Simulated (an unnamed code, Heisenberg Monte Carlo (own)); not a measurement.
## MnF3: a mean-field model with two kinds of site, by hand

MnF3 holds two kinds of magnetic site. Work out the mean-field ordering temperature by hand from the computed couplings, and check the program's value.

Method: LDA with U = 4 eV on Mn d; plane-wave spin-polarised DFT, collinear, default PAW files, exchange couplings from one run's states, in the unnamed code.

In doubt: couplings from runs with rigid moments are approximate, which bears on exchange couplings and what follows from them.

## (1) Set-up

It takes space group P2/m (No. 10, monoclinic). The conventional cell has a = 5.329 Å, b = 3.829 Å, c = 5.363 Å, α = 90.00°, β = 90.01°, γ = 90.00°. Nearest to Mn lie 6 F at 1.91 to 1.92 Å. Nearest to Mn lie 6 F at 1.90 to 1.91 Å. F has 2 Mn at 1.91 Å nearest. F has 2 Mn at 1.90 to 1.92 Å nearest. F has 2 Mn at 1.91 to 1.92 Å nearest. F has 2 Mn at 1.91 Å nearest. Farther neighbours and most contacts between anions are not listed.

As a file:

```cif
data_structure
_symmetry_space_group_name_H-M 'P2/m'
_symmetry_Int_Tables_number 10
_cell_length_a 5.3287
_cell_length_b 3.8287
_cell_length_c 5.3630
_cell_angle_alpha 90.000
_cell_angle_beta 90.010
_cell_angle_gamma 90.000
_cell_volume 109.42
loop_
_atom_site_label
_atom_site_type_symbol
_atom_site_symmetry_multiplicity
_atom_site_Wyckoff_symbol
_atom_site_fract_x
_atom_site_fract_y
_atom_site_fract_z
_atom_site_occupancy
Mn1 Mn 1 f 0.00000 0.50000 0.50000 1
Mn2 Mn 1 e 0.50000 0.50000 0.00000 1
F1 F 1 c 0.00000 0.00000 0.50000 1
F2 F 2 n 0.78906 0.50000 0.79111 1
F3 F 2 n 0.70939 0.50000 0.28969 1
F4 F 1 d 0.50000 0.00000 0.00000 1
```

## (2) Given

File input.yaml:

```yaml
crystal:
  lattice:
    - [5.3287367692, 0.0, 0.0]
    - [0.0, 3.82871744, 0.0]
    - [-0.0009099417, 0.0, 5.362995982]
  atoms:
    - { symbol: Mn, position: [0.0, 0.5, 0.5], spin: 3.5 }
    - { symbol: Mn, position: [0.5, 0.5, 0.0], spin: 3.4 }
    - { symbol: F, position: [0.0, 0.0, 0.5] }
    - { symbol: F, position: [0.78905626, 0.5, 0.79111172] }
    - { symbol: F, position: [0.70938645, 0.5, 0.28968939] }
    - { symbol: F, position: [0.5, 0.0, 0.0] }
    - { symbol: F, position: [0.29061355, 0.5, 0.71031061] }
    - { symbol: F, position: [0.21094374, 0.5, 0.20888828] }
magnetization:
  spin_polarized: true
kpoints:
  mp_grid: { grid: [6, 8, 6] }
  band_path:
    path:
      - [0.0, 0.0, 0.0]
      - [0.0, 0.5, 0.0]
      - [0.0, 0.5, 0.5]
      - [0.0, 0.0, 0.5]
      - [0.0, 0.0, 0.0]
      - [-0.5, 0.0, 0.5]
      - [-0.5, 0.5, 0.5]
    npoints: 11
hamiltonian:
  xc: lda
  hubbard:
    sites: [{ species: Mn, l: d, u_eff: 4.0, starting_ns: occupation_matrices }]
    projectors: ortho-atomic
scf:
  occupations: { method: fermi_dirac, width: 0.05 }
  lower_state_search: "off"
output:
  write_bands: true
  eigenstates:
    nscf_kmesh: { grid: [8, 10, 8] }
    top_band: c72
    exchange_couplings: { magnetic: [{ species: Mn }] }
checkpoint:
  read: ground.run
```

Started as:

```
dft run input.yaml --threads 4 --pin off --max-ram 8192MiB --backend cpu --events-out ev --progress --plain --runs-dir out
```

Numbers of over 12 decimals in the logs are rounded to 6 here.

Output:

```text
[...]
k-point 0 ↑: bands = [... 32 lower, -0.1376, -0.1034, 0.0420, 0.3464, 0.8698, 0.9264, 0.9288, 1.2985, ... 8 higher]
  k-point 1 ↑: bands = [... 32 lower, -0.0860, -0.0469, 0.1348, 0.6630, 0.8650, 0.8729, 0.9514, 1.4363, ... 8 higher]
  k-point 2 ↑: bands = [... 32 lower, 0.1414, 0.1867, 0.2240, 0.6873, 0.7096, 0.7176, 1.1413, 1.5049, ... 8 higher]
  k-point 99 ↓: bands = [... 32 lower, 6.3756, 6.5025, 6.5310, 6.5368, 6.8150, 6.9274, 6.9561, 6.9627, ... 8 higher]
Occupation matrices written to <dir>
[key lines of the parts left out:]
SCF converged after 15 iterations
Magnetization: 8.0000 μB (40.0000 up, 32.0000 down)
Free energy (F): -12443.047380 eV
Fermi energy:    2.845246 eV
```

Wall time 43 min (4 threads of Arm Neoverse V2, shared host); peak memory 4.4 GiB.

This run about the ferromagnetic state, at constrained moments, gave the couplings below, with E = −Σ J_ij e_i·e_j over ordered pairs of unit vectors. The magnetic atoms fall into two kinds: Mn(A) (Mn1) and Mn(B) (Mn2). For one atom of each kind the table lists the shells whose term z × |J| reaches 10 % of the larger total from either end (a cut chosen so that the result stays within 4 % of the full sum); s is +1 for parallel and −1 for opposed moments in this state.

| from | to | distance (Å) | z | s | J (meV) | z s J (meV) |
| --- | --- | --- | --- | --- | --- | --- |
| Mn(A) | Mn(A) | 3.83 | 2 | +1 | 22.6 | 45.2 |
| Mn(A) | Mn(B) | 3.78 | 4 | +1 | 20.3 | 81.2 |
| Mn(B) | Mn(A) | 3.78 | 4 | +1 | 20.3 | 81.2 |
| Mn(B) | Mn(B) | 3.83 | 2 | +1 | 23.2 | 46.4 |

## (3) The molecular fields

Let m_A and m_B be the thermal means along each atom's own direction. Each pair counts twice, so an atom of kind a feels h_a = 2 Σ_b M_ab m_b, with M_ab the sum of z s J from a to the atoms of kind b. For classical unit spins m_a ≈ h_a/(3 k_BT) near the transition, so order sets in where k_BT = (2/3) λ, with λ the largest eigenvalue of M.

| M (meV) | to Mn(A) | to Mn(B) |
| --- | --- | --- |
| from Mn(A) | 45.2 | 81.2 |
| from Mn(B) | 81.2 | 46.4 |

λ = (M_AA + M_BB)/2 + √[((M_AA − M_BB)/2)² + M_AB M_BA] = 45.8 + √[(-0.6000)² + 6593] = 127 meV, so T = 2 × 127.0 / (3 × 0.08617) = 983 K. The program, with all shells, gives 1012 K.

## (4) What came out

| Quantity | Value |
| --- | --- |
| largest eigenvalue of M | 127 meV |
| mean-field temperature by hand | 983 K |
| mean-field temperature of the program | 1012 K |

In words: The 2 × 2 matrix gives a mean-field temperature of 983 K, 2.9 % from the program's value. The eigenvector has m_B/m_A = 1.0: just below the transition both kinds order alike. With fluctuations the other estimates are 681 K by Tyablikov, 705 K by Monte Carlo (own code), smoothed heat-capacity peak and 783 K by its susceptibility peak.

**Limits.** On simple test lattices, Monte Carlo cells of this size put the heat-capacity peak about 5 % under the transition. In sibling runs with other settings (the kind of rotation; 1 of 1 at rigid moments) this order has 1073 K in mean field. This exercise is set only for crystals whose listed pairs give the program's mean-field value within 4 %, so that agreement is no test of the method. Temperatures are for classical spins of fixed length. The cell is a computed entry of a database, at its computed volume; whether it is the phase that this substance takes at low temperature was not checked, so the results belong to this structure alone. The program's own search for lower states was off in the run that this rests on. This state has no gap, for one spin at least. Whether the real crystal is a metal was not checked: correlation or a distortion that this level or cell lacks can open a gap in such compounds, and a U can create order in a metal.

[Logs and program files are shortened in this print: banners, set-up blocks, solver, clock and traceback lines can be left out without a mark of their own.]

[Logs are printed without paths, hosts, clocks, repeated set-up lines and the standing remarks that a program may print on its own settings, such as how far it seeks lower states.]

[Hosts, paths, dates, database ids (printed as entryN), source tags and the programs' standing remarks are cut or masked in the printed files.]

[Where a cell is said to come from a database of computed structures, the database is the Materials Project.]
